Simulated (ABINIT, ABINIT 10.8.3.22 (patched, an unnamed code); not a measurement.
**CsBr (Pm-3m): bands and cutoff in G0W0 with ABINIT**

Aim: raise bands and screening cutoff together for CsBr (Pm-3m) and follow gap and time.

Program: ABINIT 10.8.3.22 (patched build). Level of theory: PBE and many-body steps on it, plane waves. Results are calculated unless marked as measured.

The database entry behind the starting cell differs from later determinations by our own check (0.1 to 0.3 % short, probably kX units), so it need not match the best structure at ambient conditions.

## (1) The starting structure

It takes space group Pm-3m (No. 221, cubic). Conventional cell: a = 4.286 Å, b = 4.286 Å, c = 4.286 Å, α = 90.00°, β = 90.00°, γ = 90.00°. Cs has 8 Br at 3.71 Å nearest. Nearest to Br lie 8 Cs at 3.71 Å. Farther neighbours and most contacts between anions are not listed.

Structure file:

```cif
data_structure
_symmetry_space_group_name_H-M 'P 1'
_symmetry_Int_Tables_number 1
_cell_length_a 4.2860
_cell_length_b 4.2860
_cell_length_c 4.2860
_cell_angle_alpha 90.000
_cell_angle_beta 90.000
_cell_angle_gamma 90.000
_cell_volume 78.73
loop_
_atom_site_label
_atom_site_type_symbol
_atom_site_fract_x
_atom_site_fract_y
_atom_site_fract_z
_atom_site_occupancy
Cs1 Cs 0.00000 0.00000 0.00000 1
Br2 Br 0.50000 0.50000 0.50000 1
```

The cell and positions come from the Crystallography Open Database and are kept as given unless a step says otherwise. Spin-orbit coupling is left out unless a step names it.

## (2) Empty states on the mesh, 2×2×2 mesh, 147 bands

This step: ABINIT 10.8.3.22 (patched build); DFT, PBE, plane waves, norm-conserving pseudopotentials.

The sums over transitions need many empty states on a uniform mesh; this step solves for them.

run.abi

```
acell 3*1.0 Angstrom
rprim 
  4.286000000000 0.000000000000 0.000000000000
  0.000000000000 4.286000000000 0.000000000000
  0.000000000000 0.000000000000 4.286000000000
ntypat 2
znucl 55 35
natom 2
typat 1 2
xred 
  0.000000000000 0.000000000000 0.000000000000
  0.500000000000 0.500000000000 0.500000000000
pp_dirpath "pseudos"
pseudos "Cs.upf, Br.upf"
ecut 19
ngkpt 2 2 2
nshiftk 1
shiftk 0 0 0
kptopt 1
chksymbreak 0
iscf -2
irdden 1
istwfk *1
nband 147
nbdbuf 12
tolwfr 1e-09
nstep 60
prtvol 0
indata_prefix "in"
outdata_prefix "out"
tmpdata_prefix "tmp"
```

On the command line:

```
> abinit run.abi > log
```

Numbers of over 12 decimals in the logs are rounded to 6 here.

Log:

```text
.Version 10.8.3.22 of ABINIT. v10.8.2 released Aug 2026.

 Symmetries : space group Pm -3 m (#221); Bravais cP (primitive cubic)
[... echo of the input left out ...]
== DATASET  1 ==================================================================
-   mpi_nproc: 1, omp_nthreads: -1 (-1 if OMP is not activated)

--- !DatasetInfo
iteration_state: {dtset: 1, }
dimensions: {natom: 2, nkpt: 4, mband: 147, nsppol: 1, nspinor: 1, nspden: 1, mpw: 2176, }
cutoff_energies: {ecut:  19.0, pawecutdg:  -1.0, }
[...]
2.62329    2.62522    2.62522    2.76256    2.76256    2.76256    2.77668    2.77668
   2.77668    2.77973    2.84814    2.84814    2.84814    2.85439    2.90296    2.90296
   2.90400    2.90687    2.90687
 prteigrs : prtvol=0 or 1, do not print more k-points.

== END DATASET(S) ==============================================================
================================================================================

 -outvars: echo values of variables after computation  --------
            nband         147
             nkpt           4
          spgroup         221
 [... the other variables as echoed above ...]

 Calculation completed.
```

It took 64 s on 1 MPI rank of Arm Neoverse N1, shared host; peak memory 0.08 GiB.

This step gave:

- gap: 4.527 eV
- k of the valence top: 0, 0, 0
- k of the conduction bottom: 0, 0, 0
- least direct gap: 4.527 eV
- k points computed: 4
- lowest point of the top converged band, above the valence top: 69.2854 eV

On this mesh the gap is 4.527 eV.

The density comes from a self-consistent run that is not shown.

## (3) Screening, 2×2×2 mesh, 23 bands, screening to 62.6 eV

The RPA dielectric matrix is built and inverted for each q.

This step: RPA screening on PBE, plane waves, norm-conserving pseudopotentials.

Changes to run.abi since step 2:

```diff
@@ -20,10 +20,11 @@
 chksymbreak 0
-iscf -2
-irdden 1
 istwfk *1
-nband 147
-nbdbuf 12
-tolwfr 1e-09
-nstep 60
-prtvol 0
+occopt 1
+irdwfk 1
+optdriver 3
+nband 23
+ecuteps 2.3
+inclvkb 2
+awtr 1
+symchi 1
 indata_prefix "in"
```

On the command line:

```
> abinit run.abi > log
```

Log:

```text
.Version 10.8.3.22 of ABINIT. v10.8.2 released Aug 2026.

 Symmetries : space group Pm -3 m (#221); Bravais cP (primitive cubic)
[... echo of the input left out ...]
== DATASET  1 ==================================================================
-   mpi_nproc: 1, omp_nthreads: -1 (-1 if OMP is not activated)

--- !DatasetInfo
iteration_state: {dtset: 1, }
dimensions: {natom: 2, nkpt: 4, mband: 23, nsppol: 1, nspinor: 1, nspden: 1, mpw: 2176, }
cutoff_energies: {ecut:  19.0, pawecutdg:  -1.0, }
electrons: {nelect:   1.60000000E+01, charge:   0.00000000E+00, occopt:   1.00000000E+00, tsmear:   1.00000000E-02, }

 SCREENING: Calculation of the susceptibility and dielectric matrices

 Based on a program developped by R.W. Godby, V. Olevano, G. Onida, and L. Reining.
 Incorporated in ABINIT by V. Olevano, G.-M. Rignanese, and M. Torrent.
.Using double precision arithmetic ; gwpc =  8

[... cell and pseudopotentials left out ...]
--------------------------------------------------------------------------------

 ==== K-mesh for the wavefunctions ====
 Number of points in the irreducible wedge :     4
[... list of points left out ...]
 Together with 48 symmetry operations and time-reversal symmetry
 yields     8 points in the full Brillouin Zone.

 ==== Q-mesh for the screening function ====
 Number of points in the irreducible wedge :     4
[... list of points left out ...]
 Together with 48 symmetry operations and time-reversal symmetry
 yields     8 points in the full Brillouin Zone.

 setmesh: FFT mesh size selected  =    24x   24x   24
          total number of points  =        13824

 vcoul_init : cutoff-mode = AUXILIARY_FUNCTION
 q-points for optical limit:   1
     1)      0.000010    0.000020    0.000030

- screening: taking advantage of time-reversal symmetry
- Maximum band index for partially occupied states nbvw = 8
- Remaining bands to be divided among processors   nbcw = 15
- Number of bands treated by each node ~15

 Number of electrons calculated from density =   16.0000; Expected =   16.0000
 average of density, n =  0.030114
 r_s =    1.9940
 omega_plasma =   16.7394 [eV]

 calculating chi0 at frequencies [eV] :
  1    0.000000E+00    0.000000E+00
  2    0.000000E+00    1.673937E+01

--------------------------------------------------------------------------------
  q-point number  1        q = ( 0.000000, 0.000000, 0.000000) [r.l.u.]
--------------------------------------------------------------------------------
[... chi0 elements left out ...]
 For q-point:  0.000010 0.000020 0.000030
  dielectric constant =   3.3708
  dielectric constant without local fields =   3.8967

  Average fulfillment of the sum rule on Im[epsilon] for q-point    1 :     34.37  [%]
[... wings left out ...]
  q-point number  2        q = ( 0.500000, 0.000000, 0.000000) [r.l.u.]
--------------------------------------------------------------------------------
[... chi0 elements left out ...]
  Average fulfillment of the sum rule on Im[epsilon] for q-point    2 :     57.73  [%]

 [... 2 further q-points ...]
```

It took 4.7 s on 1 MPI rank; peak memory 0.08 GiB.

This step gave:

| Property | Result |
| --- | --- |
| ε∞ with local fields, on this mesh, along the program's q direction | 3.371 |
| the same without local fields | 3.897 |
| plasma frequency | 16.74 eV |
| plane waves in the screening matrix | 81 |

Local fields lower ε∞ by 13 %. On a Γ-centred mesh this coarse the value itself is usually too large, while a short band sum pulls it down.

## (4) 23 bands, 62.6 eV

The self-energy is evaluated for the states that the input lists, and the levels follow from it, in one-shot runs by the linearised quasiparticle equation.

This step: G0W0 on PBE, plane waves, norm-conserving pseudopotentials.

Changes to run.abi since step 3:

```diff
@@ -23,8 +23,15 @@
 irdwfk 1
-optdriver 3
+optdriver 4
 nband 23
+gwcalctyp 0
+ecutsigx 19
+symsigma 1
+nkptgw 1
+kptgw 
+  0.0000000000 0.0000000000 0.0000000000
+bdgw 
+  6 11
 ecuteps 2.3
-inclvkb 2
-awtr 1
-symchi 1
+irdscr 1
+ppmodel 1
 indata_prefix "in"
```

On the command line:

```
> abinit run.abi > log
```

Log:

```text
.Version 10.8.3.22 of ABINIT. v10.8.2 released Aug 2026.

 Symmetries : space group Pm -3 m (#221); Bravais cP (primitive cubic)
[... echo of the input left out ...]
== DATASET  1 ==================================================================
-   mpi_nproc: 1, omp_nthreads: -1 (-1 if OMP is not activated)

--- !DatasetInfo
iteration_state: {dtset: 1, }
dimensions: {natom: 2, nkpt: 4, mband: 23, nsppol: 1, nspinor: 1, nspden: 1, mpw: 2176, }
cutoff_energies: {ecut:  19.0, pawecutdg:  -1.0, }
electrons: {nelect:   1.60000000E+01, charge:   0.00000000E+00, occopt:   1.00000000E+00, tsmear:   1.00000000E-02, }

 SIGMA: Calculation of the GW corrections

 Based on a program developped by R.W. Godby, V. Olevano, G. Onida, and L. Reining.
 Incorporated in ABINIT by V. Olevano, G.-M. Rignanese, and M. Torrent.
.Using double precision arithmetic ; gwpc =  8

[... cell and pseudopotentials left out ...]
--------------------------------------------------------------------------------

 ==== K-mesh for the wavefunctions ====
 Number of points in the irreducible wedge :     4
[... list of points left out ...]
 Together with 48 symmetry operations and time-reversal symmetry
 yields     8 points in the full Brillouin Zone.

 ==== Q-mesh for screening function ====
 Number of points in the irreducible wedge :     4
[... list of points left out ...]
 Together with 48 symmetry operations and time-reversal symmetry
 yields     8 points in the full Brillouin Zone.

 vcoul_init : cutoff-mode = AUXILIARY_FUNCTION
 q-points for optical limit:   1
     1)      0.000010    0.000020    0.000030
 setmesh: FFT mesh size selected  =    32x   32x   32
          total number of points  =        32768

 Number of electrons calculated from density =   16.0000; Expected =   16.0000
 average of density, n =  0.030114
 r_s =    1.9940
 omega_plasma =   16.7394 [eV]

 === KS Band Gaps ===
  >>>> For spin  1
   Minimum direct gap =   4.5267 [eV], located at k-point      :   0.0000  0.0000  0.0000
   Fundamental gap    =   4.5267 [eV], Top of valence bands at :   0.0000  0.0000  0.0000
                                       Bottom of conduction at :   0.0000  0.0000  0.0000
 SIGMA fundamental parameters:
 PLASMON POLE MODEL  1
 number of plane-waves for SigmaX                 2103
 number of plane-waves for SigmaC and W             81
 number of plane-waves for wavefunctions          2103
 number of bands                                    23
 number of independent spin polarizations            1
 number of spinorial components                      1
 number of k-points in IBZ                           4
 number of q-points in IBZ                           4
 number of symmetry operations                      48
 number of k-points in BZ                            8
 number of q-points in BZ                            8
 number of frequencies for dSigma/dE                 9
 frequency step for dSigma/dE [eV]                0.25
 number of omega for Sigma on real axis              0
 max omega for Sigma on real axis  [eV]           0.00
 zcut for avoiding poles [eV]                     0.10

 EPSILON^-1 parameters (SCR file):
 dimension of the eps^-1 matrix on file             81
 dimension of the eps^-1 matrix used                81
 number of plane-waves for wavefunctions          2103
 number of bands                                    23
 number of q-points in IBZ                           4
 number of frequencies                               2
 number of real frequencies                          1
 number of imag frequencies                          1

 matrix elements of self-energy operator (all in [eV])

 Perturbative Calculation

--- !SelfEnergy_ee
iteration_state: {dtset: 1, }
kpoint     : [   0.000,    0.000,    0.000, ]
spin       : 1
KS_gap     :    4.527
QP_gap     :    6.346
Delta_QP_KS:    1.820
data: !SigmaeeData |
     Band     E0 <VxcDFT>   SigX SigC(E0)      Z dSigC/dE  Sig(E)    E-E0       E
        6   1.366 -12.789 -16.375   2.922   0.820  -0.219 -13.333  -0.545   0.821
        7   1.366 -12.789 -16.375   2.922   0.820  -0.219 -13.333  -0.545   0.821
        8   1.366 -12.789 -16.375   2.922   0.820  -0.219 -13.333  -0.545   0.821
        9   5.892  -7.224  -3.143  -2.599   0.860  -0.163  -5.949   1.275   7.168
       10   6.295  -7.280  -3.266  -2.458   0.858  -0.165  -5.945   1.335   7.630
       11   6.295  -7.280  -3.266  -2.458   0.858  -0.165  -5.945   1.335   7.630

== END DATASET(S) ==============================================================
================================================================================

 -outvars: echo values of variables after computation  --------
           etotal      0.0000000000E+00
            nband          23
             nkpt           4
          spgroup         221
 [... the other variables as echoed above ...]

 Calculation completed.
```

The job ended after 3.8 s (1 MPI rank; peak memory 0.09 GiB).

This step gave:

| Quantity | Value |
| --- | --- |
| G0W0 gap on the points computed | 6.347 eV |
| starting gap on the mesh | 4.527 eV |
| k of the valence top | 0, 0, 0 |
| k of the conduction bottom | 0, 0, 0 |
| Z at the valence top | 0.82 |
| Z at the conduction bottom | 0.86 |
| least direct G0W0 gap on the computed points | 6.347 eV |

The gap on the mesh goes from 4.53 eV to 6.35 eV, a correction of +1.82 eV.

## (5) Screening, 2×2×2 mesh, 60 bands, screening to 114.3 eV

This step: RPA screening on PBE, plane waves, norm-conserving pseudopotentials.

Changes to run.abi since step 4:

```diff
@@ -23,15 +23,8 @@
 irdwfk 1
-optdriver 4
-nband 23
-gwcalctyp 0
-ecutsigx 19
-symsigma 1
-nkptgw 1
-kptgw 
-  0.0000000000 0.0000000000 0.0000000000
-bdgw 
-  6 11
-ecuteps 2.3
-irdscr 1
-ppmodel 1
+optdriver 3
+nband 60
+ecuteps 4.2
+inclvkb 2
+awtr 1
+symchi 1
 indata_prefix "in"
```

On the command line:

```
> abinit run.abi > log
```

Log:

```text
.Version 10.8.3.22 of ABINIT. v10.8.2 released Aug 2026.

 Symmetries : space group Pm -3 m (#221); Bravais cP (primitive cubic)
[... echo of the input left out ...]
== DATASET  1 ==================================================================
-   mpi_nproc: 1, omp_nthreads: -1 (-1 if OMP is not activated)

--- !DatasetInfo
iteration_state: {dtset: 1, }
dimensions: {natom: 2, nkpt: 4, mband: 60, nsppol: 1, nspinor: 1, nspden: 1, mpw: 2176, }
cutoff_energies: {ecut:  19.0, pawecutdg:  -1.0, }
electrons: {nelect:   1.60000000E+01, charge:   0.00000000E+00, occopt:   1.00000000E+00, tsmear:   1.00000000E-02, }

 SCREENING: Calculation of the susceptibility and dielectric matrices

 Based on a program developped by R.W. Godby, V. Olevano, G. Onida, and L. Reining.
 Incorporated in ABINIT by V. Olevano, G.-M. Rignanese, and M. Torrent.
.Using double precision arithmetic ; gwpc =  8

[... cell and pseudopotentials left out ...]
--------------------------------------------------------------------------------

 ==== K-mesh for the wavefunctions ====
 Number of points in the irreducible wedge :     4
[... list of points left out ...]
 Together with 48 symmetry operations and time-reversal symmetry
 yields     8 points in the full Brillouin Zone.

 ==== Q-mesh for the screening function ====
 Number of points in the irreducible wedge :     4
[... list of points left out ...]
 Together with 48 symmetry operations and time-reversal symmetry
 yields     8 points in the full Brillouin Zone.

 setmesh: FFT mesh size selected  =    24x   24x   24
          total number of points  =        13824

 vcoul_init : cutoff-mode = AUXILIARY_FUNCTION
 q-points for optical limit:   1
     1)      0.000010    0.000020    0.000030

- screening: taking advantage of time-reversal symmetry
- Maximum band index for partially occupied states nbvw = 8
- Remaining bands to be divided among processors   nbcw = 52
- Number of bands treated by each node ~52

 Number of electrons calculated from density =   16.0000; Expected =   16.0000
 average of density, n =  0.030114
 r_s =    1.9940
 omega_plasma =   16.7394 [eV]

 calculating chi0 at frequencies [eV] :
  1    0.000000E+00    0.000000E+00
  2    0.000000E+00    1.673937E+01

--------------------------------------------------------------------------------
  q-point number  1        q = ( 0.000000, 0.000000, 0.000000) [r.l.u.]
--------------------------------------------------------------------------------
[... chi0 elements left out ...]
 For q-point:  0.000010 0.000020 0.000030
  dielectric constant =   3.3766
  dielectric constant without local fields =   3.9758

  Average fulfillment of the sum rule on Im[epsilon] for q-point    1 :     70.91  [%]
[... wings left out ...]
  q-point number  2        q = ( 0.500000, 0.000000, 0.000000) [r.l.u.]
--------------------------------------------------------------------------------
[... chi0 elements left out ...]
  Average fulfillment of the sum rule on Im[epsilon] for q-point    2 :     83.58  [%]

 [... 2 further q-points ...]
```

Elapsed: 9.3 s, on 1 MPI rank; peak memory 0.12 GiB.

Numbers from this step:

```yaml
eps_infinity_with_local_fields_on_this_mesh_along_the_program_s_q_direction: 3.377
the_same_without_local_fields: 3.976
plasma_frequency: 16.74 eV
plane_waves_in_the_screening_matrix: 203
```

[end of part 1 of 2]

[Paths, hosts, dates, memory and timing lines, banners, echoed tables and standing remarks are left out of the program output.]

[Logs are printed without paths, hosts, clocks, repeated set-up lines and the standing remarks that a program may print on its own settings, such as how far it seeks lower states.]

[Runs of the session that timed out or met a known fault of the program may be left out.]

[Hosts, paths, dates, database ids (printed as entryN), source tags and the programs' standing remarks are cut or masked in the printed files.]

[G0W0 gaps are taken among the corrected bands and points alone; a level outside them can change the order at an edge.]

[Where the unnamed code stands beside ABINIT at settings called matched, ABINIT's density can come from a denser mesh and the files from another edition; pairs whose starting gaps differed by over 0.03 eV were left out, so agreement reads better than it is.]
